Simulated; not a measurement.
# Cu_Li (+1) in a 54-atom cell of LiF (Fm-3m), part 2 of 2

Aim: the structure, spin and electronic states of Cu_Li in LiF (Fm-3m) with charge +1. The model is a cell of 54 host atoms with 1 Li taken out and 1 Cu put in.

Plane-wave PAW DFT, PBEsol; relaxation and single points of a defect supercell at fixed charge in a uniform background.

So far: The structure; Geometry, PBEsol.

### 2. Geometry, PBEsol (continued)

Level of this step: plane-wave PAW DFT, PBEsol; relaxation of all atoms of a defect supercell at fixed charge in a uniform background; PAW set soft_1.

Step by step:

```
step  energy less that of the first step (eV)  largest force component (eV/Å)
   1                                   0.0000                          0.6674
   2                                  -0.3629                          0.4288
   3                                  -0.5308                          0.1962
   4                                  -0.5796                          0.3938
   5                                  -0.1454                          2.3426
   6                                  -0.6012                          0.0982
   7                                  -0.6052                          0.0503
   8                                  -0.6059                          0.0221
   9                                  -0.6121                          0.1134
  10                                  -0.6155                          0.0722
  11                                  -0.6050                          0.2316
  12                                  -0.6251                          0.0404
  13                                  -0.6249                          0.0598
  14                                  -0.6266                          0.0131
```

Relaxation steps 5, 11, 13 were tried and not accepted.

The atoms that moved most (Å, from the sites as typed, ahead of the random displacement, the mean shift of all atoms taken out):

```
atom      dx      dy      dz  length
 F34   0.145   0.002   0.003   0.145
 F44  -0.144  -0.002  -0.003   0.144
 Li9  -0.088   0.017  -0.001   0.090
Li53   0.088   0.018   0.001   0.089
Li49  -0.088  -0.018  -0.001   0.089
Li21   0.087  -0.018   0.000   0.089
Li45  -0.085  -0.001  -0.021   0.088
Li39   0.085   0.001   0.020   0.087
```

The largest force component ends at 0.0131 eV/Å, within the tolerance of 0.02 eV/Å. The energy fell by 0.63 eV, counted from the randomly displaced start.

Neighbours of Cu51 at the end:

```
atom  distance (Å)
 F32         1.924
 F46         1.924
 F28         1.937
 F50         1.937
 F44         2.148
 F34         2.148
Li13         2.907
Li35         2.907
Li39         2.908
 Li9         2.908
Li21         2.908
Li53         2.908
Li45         2.908
Li49         2.908
Li47         2.909
Li37         2.910
```

### 3. Levels and charges at this geometry

Defect states can disperse in a cell of this size, so the energy is taken again at a 2×2×2 shifted mesh, on the relaxed structure. This run also reports how far each state near the gap is spread, and the spin density at the nuclei.

The sampling is now a 2×2×2 shifted mesh.

The input, qp1_M1.point/input.yaml:

```yaml
crystal:
  checkpoint: "../qp1_M1.relax.run"
  host: checkpoint
total_charge: 1
basis:
  ecutwfc: 420
  xc_grid: 2
hamiltonian:
  xc: pbesol
  pseudopotentials: { kind: paw, paw: { folder: soft_1 }, xc_functional: pbe }
kpoints:
  mp_grid: { grid: [2, 2, 2], shift: [0.5, 0.5, 0.5] }
magnetization:
  spin_polarized: true
  initial_magnetization: 1
  spin_locking: { lock_magnetization: hard }
scf:
  occupations: { method: fermi_dirac, width: 0.01 }
  max_iter: 100
output:
  forces: true
  eigenvalues: true
  charged_corrections:
    epsilon: 2.09
    static_epsilon: 9.46
    defect_position: [0.666667, 0.666667, 0.333333]
  eigenstates: { localisation: true }
  populations: true
  efg: {}
  band_densities: [{ bands: [v1, v1] }, { bands: [c1, c1] }]
  write_density: true
  write_potential: true
  volumetric_format: npy
checkpoint:
  read: "../qp1_M1.relax.run"
  write: "../qp1_M1.point.run"
  compress: false
  write_wavefunctions: false
  write_every: 100000
```

Run with:

```bash
$ dft run input.yaml --threads 4 --pin off --max-ram 7536MiB --backend cpu --events-out ev --progress --plain --runs-dir out
```

Numbers of over 12 decimals in the logs are rounded to 6 here.

Log:

```text
[...]
crystal.checkpoint: the structure is that of <dir>, a `relax` run, at its step 14: its result, under pbesol at a charge of 1 e; 54 atoms read, 1 with a starting moment; crystal.structure_sha256 for this input is
[...]
Crystal: 54 atoms, lattice volume = 434.138 Å³
Basis set: ecut = 420 eV, 8441 PW (Γ), exchange–correlation on 120×120×120 points (8 copies of the dense FFT grid, shifted against one another)
Bands: 197, of which v1, the nominal top of the filled ones, is band 143 counted from 1 (142 counted from 0)
Symmetry: 1 space group operations
[...]
k-points: 4 of 8 (time reversal used)
[...]
Stability of the state it starts from, as read at its close in the collinear treatment: not read negative (Ritz values of 1 − χ₀K, real part plus size of imaginary part, from 1.0 to 1.1, by its mixing steps under no symmetry); [...]
Starting moments: Σ|m| = 1 μB on 1 of 54 sites; this step starts from the density that it was given
[...]
iter 1 solved again at ethr=7.26e-7 eV; its pass at ethr=3.10e-3 eV (dr2=2.07e-3 eV) is discarded
[...]
SCF iter   7: F=-33562.929283 eV  HF=-33562.929283 eV  |F-HF|=2.21e-8  |Δ(HF+E_count)|=   3.34e-8  Δρ=1.79e-6 (↑1.79e-6 ↓1.72e-6)  dr2=2.92e-8  dr2_m=7.03e-11  M=1.000 μB ∫|m|=1.090 μB  ethr=3.51e-11  ⟨swp⟩=7.0  Hψ=6984  notcnv=0
SCF 1 converged in 7 iterations: F = -33562.929283 eV  dr2 = 2.92e-8
[...]
SCF converged after 7 iterations
[...]
Magnetization: 1.0000 μB (143.0000 up, 142.0000 down)
Absolute magnetization: 1.0741 μB (∫|ρ↑−ρ↓|, with the PAW one-centre terms)
[...]
Per-site moments (μB) at R_I (Å): [(0.000598683, 0.812166), (0.000640337, 0.803937), (-5.685460418266561e-6, 0.825826), [... 51 left out ...]
Free energy (F): -33562.929283 eV
[...]
Internal energy: -33562.929283 eV  (E = F + TS)
E sigma→0 (E₀):  -33562.929283 eV
Entropy (-TS):   -0.000000 eV (-0.000 meV/atom)
Fermi energy:    3.866200 (↑ 6.467131, ↓ 3.866200) eV
[...]
--- Forces (eV/Å), atoms counted from 1 ---
  atom   1  Li     0.00227294    -0.00146501     0.00414380
  atom   2  F      0.00045349    -0.00498014    -0.00003747
  [... 10 atoms left out ...]
  atom  13  Li    -0.00231873     0.00090167    -0.00089123
  [... 14 atoms left out ...]
  atom  28  F      0.00699428    -0.00430142    -0.00169596
  [... 3 atoms left out ...]
  atom  32  F     -0.00094221    -0.02361297    -0.00429317
  [... 1 atom left out ...]
  atom  34  F     -0.01865812    -0.00591998    -0.01503466
  [... 2 atoms left out ...]
  atom  37  Li     0.00244799    -0.00366847    -0.00237912
  [... 6 atoms left out ...]
  atom  44  F      0.01708193     0.00662752     0.01454995
  [... 1 atom left out ...]
  atom  46  F     -0.00213824     0.02071660     0.00687517
  [... 2 atoms left out ...]
  atom  49  Li     0.00399825    -0.00188967     0.00031877
  atom  50  F     -0.00853319     0.00492221    -0.00004155
  atom  51  Cu     0.00215379    -0.00008053     0.00015786
  [... 3 atoms left out ...]
  max |Σ_I F_I| component: 2.53e-7 eV/Å
--- PAW observables at the nuclei: V_zz in 10²¹ V/m², potentials from the cell's mean, atoms counted from 1 ---
  [... 24 lines on atoms farther from the defect left out ...]
  atom  13  Li V_zz =    +0.056974   η = 0.3235   by run symmetry: allowed
            electrostatic potential = -167.097673 V   contact ρ = 92.996338 e/Å³   contact ρ_s (e/Å³): all electrons -0.000526, valence -0.000525
  [... 28 lines on atoms farther from the defect left out ...]
  atom  28  F  V_zz =    +7.922952   η = 0.0071   by run symmetry: allowed
[...]
atom  32  F  V_zz =    +8.219628   η = 0.0057   by run symmetry: allowed
[...]
atom  34  F  V_zz =    +2.095847   η = 0.0046   by run symmetry: allowed
[...]
atom  37  Li V_zz =    -0.049958   η = 0.5859   by run symmetry: allowed
[...]
atom  44  F  V_zz =    +2.103105   η = 0.0057   by run symmetry: allowed
[...]
atom  46  F  V_zz =    +8.222337   η = 0.0060   by run symmetry: allowed
[...]
atom  49  Li V_zz =    +0.057513   η = 0.2641   by run symmetry: allowed
[...]
atom  50  F  V_zz =    +7.923614   η = 0.0071   by run symmetry: allowed
[...]
atom  51  Cu V_zz =   -24.932823   η = 0.0939   by run symmetry: allowed
[...]
--- Charged-cell corrections in eV (Makov–Payne, q = +1.000 e, ε = 2.090 of the electrons, 9.460 with the ions) ---
[...]
E_corr1          = +1.314032  (monopole, q²α_M/2εL)
  F Makov-Payne    = n/a  (the rows are of the electrons' constant alone; dft place-levels tells what screens the charge)
[...]
--- Band table (eV; the first three rows and the last of 8) ---
[...]
[... further k-points left out ...]
--- Löwdin populations: 54 sites ---
  site symbol       q [e]    m [muB]
     0     Li      2.2155     0.0003
     1      F      7.7174     0.0006
  [... 10 atoms left out ...]
    12     Li      2.2239    -0.0001
  [... 14 atoms left out ...]
    27      F      7.6347     0.0772
  [... 3 atoms left out ...]
    31      F      7.6304     0.0813
  [... 1 atom left out ...]
    33      F      7.7040    -0.0007
  [... 2 atoms left out ...]
    36     Li      2.2229    -0.0003
  [... 6 atoms left out ...]
    43      F      7.7039    -0.0007
  [... 1 atom left out ...]
    45      F      7.6304     0.0813
  [... 2 atoms left out ...]
    48     Li      2.2239    -0.0001
    49      F      7.6347     0.0771
    50     Cu     17.6738     0.6704
  [... 3 atoms left out ...]
  spilling = 0.005626 (of n_electrons = 285.000000)
--- Band densities, each state counted as filled ---
  window                                       electrons  max residual (eV)  cut levels
  bands: [v1, v1]                    1.000000 + 1.000000             2.7e-4           0
  bands: [c1, c1]                    1.000000 + 1.000000             4.2e-4           0
```

It took 74 s on 4 threads of Arm Neoverse V1, shared host; peak memory 2 GiB.

Under PBEsol at a 2×2×2 shifted mesh the largest force component on this structure is 0.02 eV/Å.

From eigenstates.tsv, first k-point; energies on the run's zero. The participation number counts the atoms that a state is spread over, of 54; bands count from 0.

```
spin  band  energy (eV)  occupation  participation  largest share on  share
down   136        1.375        1.00           23.7               F42   0.06
down   137        1.397        1.00           21.1               F52   0.07
down   138        2.082        1.00            1.7              Cu51   0.76
down   139        2.550        1.00            1.4              Cu51   0.84
down   140        2.577        1.00            1.4              Cu51   0.84
down   141        3.732        1.00            1.7              Cu51   0.75
down   142        4.022        0.00            1.9              Cu51   0.71
down   143        9.744        0.00           15.3              Cu51   0.20
down   144       11.363        0.00           47.4              Cu51   0.05
down   145       11.861        0.00           46.4              Cu51   0.04
down   146       12.028        0.00           38.6               F28   0.05
  up   137        1.394        1.00           20.8               F26   0.07
  up   138        1.737        1.00            2.1              Cu51   0.68
  up   139        2.083        1.00            1.6              Cu51   0.79
  up   140        2.103        1.00            1.6              Cu51   0.79
  up   141        2.531        1.00            2.9              Cu51   0.56
  up   142        3.249        1.00            1.9              Cu51   0.70
  up   143        9.680        0.00           14.3              Cu51   0.21
  up   144       11.345        0.00           47.6              Cu51   0.05
  up   145       11.848        0.00           46.2              Cu51   0.04
  up   146       12.011        0.00           38.3               F28   0.05
  up   147       12.066        0.00           34.9              Cu51   0.07
```

Under PBEsol at the first k-point of a 2×2×2 shifted mesh, the highest filled state is spin down, spread over 2 of 54 atoms, and the lowest empty one, 0.29 eV above it, is spin down, spread over 2 of 54 atoms.

Valence electrons by atom (Löwdin), nearest atoms first, with the excess over far atoms of the same element, which can also hold differences between inequivalent host sites (the log counts sites from 0):

```
atom  distance from the centre (Å)  electrons  excess
Cu51                          0.01     17.674       -
 F32                          1.92      7.630  -0.087
 F46                          1.93      7.630  -0.087
 F50                          1.94      7.635  -0.083
 F28                          1.94      7.635  -0.083
 F44                          2.14      7.704  -0.014
 F34                          2.15      7.704  -0.014
Li49                          2.90      2.224   0.007
```

The largest moments in the atoms' spheres: Cu51 0.72, F32 0.07, F46 0.07, F28 0.06, F50 0.06, F44 0.00 μB.

Contact couplings A = (2/3) μ0 ge μB gN μN ρs / (2S h), for each element's most abundant magnetic isotope:

```
atom  isotope  distance from the centre (Å)  contact spin density (e/Å³)  A (MHz)
Cu51     63Cu                          0.01                        -1.49   -261.0
 F32      19F                          1.92                        0.293    182.4
 F46      19F                          1.93                        0.292    182.3
 F28      19F                          1.94                        0.283    176.2
 F50      19F                          1.94                        0.282    176.1
 F34      19F                          2.15                      -0.0288    -18.0
 F44      19F                          2.14                      -0.0288    -17.9
 F14      19F                          4.47                      0.00349      2.2
 F10      19F                          4.48                      0.00348      2.2
 F42      19F                          4.48                      0.00348      2.2
```

Spin density in the ac plane at fractional y = 0.667, through the centre, with atoms of Li and Cu within 0.45 Å of it.

Ten even steps from '0' (0.0 e/Å³) to '9' (2.3 e/Å³), each cell a mean:
```
000000000000000000000000
000000000000000000000000
000000000000000000000000
000000000000000000000000
000000000000000000000000
000000000000000000000000
000000000000000000000000
000000000000000000000000
000000000000000000000000
000000000000000000000000
000000000000000000000000
000000000000000000000000
000000000000000000000000
000000000000000000000000
000000000000001220000000
000000000000000792000000
000000000000000363000000
000000000000000000000000
000000000000000000000000
000000000000000000000000
000000000000000000000000
000000000000000000000000
000000000000000000000000
000000000000000000000000
```
Columns run along a (8.5 Å), rows up along c (8.5 Å). Atoms in or near the plane, at fractional coordinates: Li at (0.01, 0.99), Li at (0.01, 0.33), Li at (0.00, 0.67), Li at (0.33, 0.00), Li at (0.32, 0.33), Li at (0.32, 0.68), Li at (0.67, 0.99), Cu at (0.67, 0.33), Li at (0.66, 0.68).

Valence density in the ac plane at fractional y = 0.667, through the centre, with atoms of Li and Cu within 0.45 Å of it. It is the smooth field of the valence electrons, not physical close to the nuclei.

Ten steps, logarithmic in the rise over the least value, from '0' (0 e/Å³) to '9' (50 e/Å³), each cell a mean:
```
541000035300000354000003
220000001100000022000000
000000000000000000000000
000000000000000000000000
000000000000000000000000
000000010000000100000000
300000243000002431000013
530000255200001553000015
530000024300000243000003
110000000000000000000000
000000000000000000000000
000000000000000000000000
000000000000001000000000
000000000000013320000000
310000232000015763000013
540000255200015997200004
541000035300002797300002
110000001100000255300000
000000000000000011100000
000000000000000000000000
000000000000000000000000
000000000000000000000000
200000133000000220000002
530000155300001552000014
```
Columns run along a (8.5 Å), rows up along c (8.5 Å). Atoms in or near the plane, at fractional coordinates: Li at (0.01, 0.99), Li at (0.01, 0.33), Li at (0.00, 0.67), Li at (0.33, 0.00), Li at (0.32, 0.33), Li at (0.32, 0.68), Li at (0.67, 0.99), Cu at (0.67, 0.33), Li at (0.66, 0.68).

Electrostatic potential energy in the ac plane at fractional y = 0.667, through the centre, with atoms of Li and Cu within 0.45 Å of it. With pseudopotentials it is smooth inside the atoms' cores, unlike the true potential.

Ten even steps from '0' (-35 eV) to '9' (8 eV), each cell a mean:
```
026999841379998312799984
547999986589999754799998
888999999899999988899999
999999999999999999999999
999999999999999999999999
899998667999986679999977
479998423799985237999853
048999510489996104899961
137999842379998423799984
657999987689999876899998
989999999999999999999999
999999999999999999999999
999999999999987789999999
899998778999862248999987
379998424899850002899963
037998501589960000489972
126999731389984000289985
657999975589998400279998
989999999899999865689999
999999999999999999999999
999999999999999999999999
899999778999998889999987
589998534799996458999964
048999510489996114899961
```
Columns run along a (8.5 Å; values clipped at the 3rd and 97th percentile), rows up along c (8.5 Å). Atoms in or near the plane, at fractional coordinates: Li at (0.01, 0.99), Li at (0.01, 0.33), Li at (0.00, 0.67), Li at (0.33, 0.00), Li at (0.32, 0.33), Li at (0.32, 0.68), Li at (0.67, 0.99), Cu at (0.67, 0.33), Li at (0.66, 0.68).

From the caveats of place-levels on the PBEsol run of this state at a 2×2×2 shifted mesh, each cut to its opening words:

- charge +1 (1 μB): its alignment with the host at atomic sites is doubtful: the cell is too small to show whether the defect's potential has decayed: take a larger one

### 4. Results

| Item | Value |
| --- | --- |
| charge | +1 |
| total moment | 1.00 μB, locked in the input |
| energy gained in the first finished relaxation of this state as set up | 0.63 eV, from the randomly displaced start |
| largest displacement from the ideal sites | 0.14 Å |
| neighbours of Cu51 | F 1.92, F 1.92, F 1.94, F 1.94, F 2.15, F 2.15 Å |
| correction by place-levels, image charge and alignment (PBEsol) | 0.70 eV |
| move of Cu51 off its site | 0.00 Å |
| highest filled state at the first k-point | spin down, spread over 2 of 54 atoms |
| lowest empty state at the first k-point | 0.29 eV above it, spin down, spread over 2 of 54 atoms |
| largest moment in an atom's sphere | 0.72 μB on Cu51 |
| largest contact hyperfine coupling | -261 MHz (63Cu, Cu51) |

What this shows: At charge +1 the cell relaxes by 0.63 eV from its start (a figure that depends in part on that start) in its first finished relaxation; after the last one (PBEsol) atoms stand up to 0.14 Å from the ideal sites; at the first k-point the highest filled state is spread over 2 of 54 atoms and the lowest empty one lies 0.29 eV above it. place-levels (PBEsol) holds charge +1 at 1 μB, and puts (+1/0) at 3.40 eV above the valence top, with a gap of 9.06 eV. The energy fell by 0.627 eV from the randomly displaced start; against the sites as typed, F34 ends farthest off, by 0.14 Å, once the mean shift is taken out. Against a neutral run at the same places, place-levels reads the difference in charge as narrow (0.84 Å where it is widest against the cell, wide from 1.20 Å); the carrier so read can be that of either run. Keep in mind: the images are only 8.5 Å apart; PBEsol makes the gap too small and tends to spread out bound carriers.

[Logs are printed without paths, hosts, clocks, repeated set-up lines and the standing remarks that a program may print on its own settings, such as how far it seeks lower states.]

[Hosts, paths, dates, database ids (printed as entryN), source tags and the programs' standing remarks are cut or masked in the printed files.]

[A defect's name tells the site on which it was built; relaxed atoms can leave that site.]

[For some hosts the program warned that the k-mesh of the response run may be too coarse for force constants and the static dielectric constant; such warnings are not shown here.]
